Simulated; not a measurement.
# SnP (Fm-3m): heat capacity C_V against temperature, fitted and tested on a withheld row

System: SnP (Fm-3m), 1 Sn and 1 P in the cell. Cell as run: a = 3.853, b = 3.853, c = 3.853 Å, angles 60.0, 60.0, 60.0°, 2 atoms. From the study “SnP (Fm-3m): from the cell to its phonons”.

Method: DFT PBEsol+D3(BJ), scalar-relativistic, plane waves, PAW. Settings shared by all rows: cutoff 420 eV, 12×12×12 k-mesh, 4×4×4 q-mesh, Methfessel-Paxton occupations, smearing width 0.15 eV. The program's warnings: eigensolver not converged. The phonon runs are without spin polarisation, although the cell has an odd electron count. Spin-orbit coupling is left out, which can matter for the heavy elements here. A phonon run warned that its eigensolver left some bands unconverged in a pass. These are harmonic frequencies at zero temperature: anharmonic shifts, linewidths and thermal expansion are left out.

Harmonic thermodynamic functions per atom, from the density of states. Interpolated from a 4×4×4 q mesh.

Results; the value marked ? is withheld:

| temperature (K) | heat capacity C_V (J/mol-atom/K) |
| --- | --- |
| 0 | 0.00 |
| 50 | 7.21 |
| 100 | 15.57 |
| 200 | 21.75 |
| 300 | 23.42 |
| 400 | ? |
| 500 | 24.38 |
| 600 | 24.55 |
| 700 | 24.65 |
| 800 | 24.72 |
| 900 | 24.76 |
| 1000 | 24.80 |

**Question.** Fit the rows given and predict the heat capacity C_V at temperature = 400 K.

**Law.** At high temperature the harmonic heat capacity approaches 3R as C_V = 3R (1 − Θ²/20T² + b/T⁴), a parabola in 1/T², with Θ the second-moment Debye temperature. Only rows above 0.85 × 3R are used. In symbols, C_V = c0 + c1 w + c2 w², w = 10⁴/T², with heat capacity C_V in J/mol-atom/K.

**Fit.** Least squares on 8 rows gives c0 = 24.9425, c1 = -14.4141 and c2 = 6.5713.

| temperature (K) | w | computed | fit | computed − fit |
| --- | --- | --- | --- | --- |
| 200 | 0.25 | 21.75 | 21.750 | 0.000 |
| 300 | 0.11111 | 23.42 | 23.422 | -0.002 |
| 500 | 0.04 | 24.38 | 24.376 | 0.004 |
| 600 | 0.027778 | 24.55 | 24.547 | 0.003 |
| 700 | 0.020408 | 24.65 | 24.651 | -0.001 |
| 800 | 0.015625 | 24.72 | 24.719 | 0.001 |
| 900 | 0.012346 | 24.76 | 24.766 | -0.006 |
| 1000 | 0.01 | 24.80 | 24.799 | 0.001 |

The intercept, 24.94, stands against 3R = 24.94 J/(mol K). From the linear term, Θ = √(−20 × 10⁴ c1 / c0) = 340 K.

**Prediction.** At temperature = 400 K, w = 0.0625, so the law predicts 24.067 J/mol-atom/K. The computed value is 24.07 J/mol-atom/K, within one unit of its last digit of the prediction. The row lies between fitted rows, so this is an interpolation. The miss is of the size of the rounding of the printed values.

Run time: 6.5 min on 4 threads of Arm Neoverse N1, shared host (DFPT phonons, PBEsol+D3(BJ), SnP, 2 atoms, k-mesh 12×12×12, cutoff 420 eV, q-mesh 4×4×4).

[Hosts, paths, dates, database ids (printed as entryN), source tags and the programs' standing remarks are cut or masked in the printed files.]
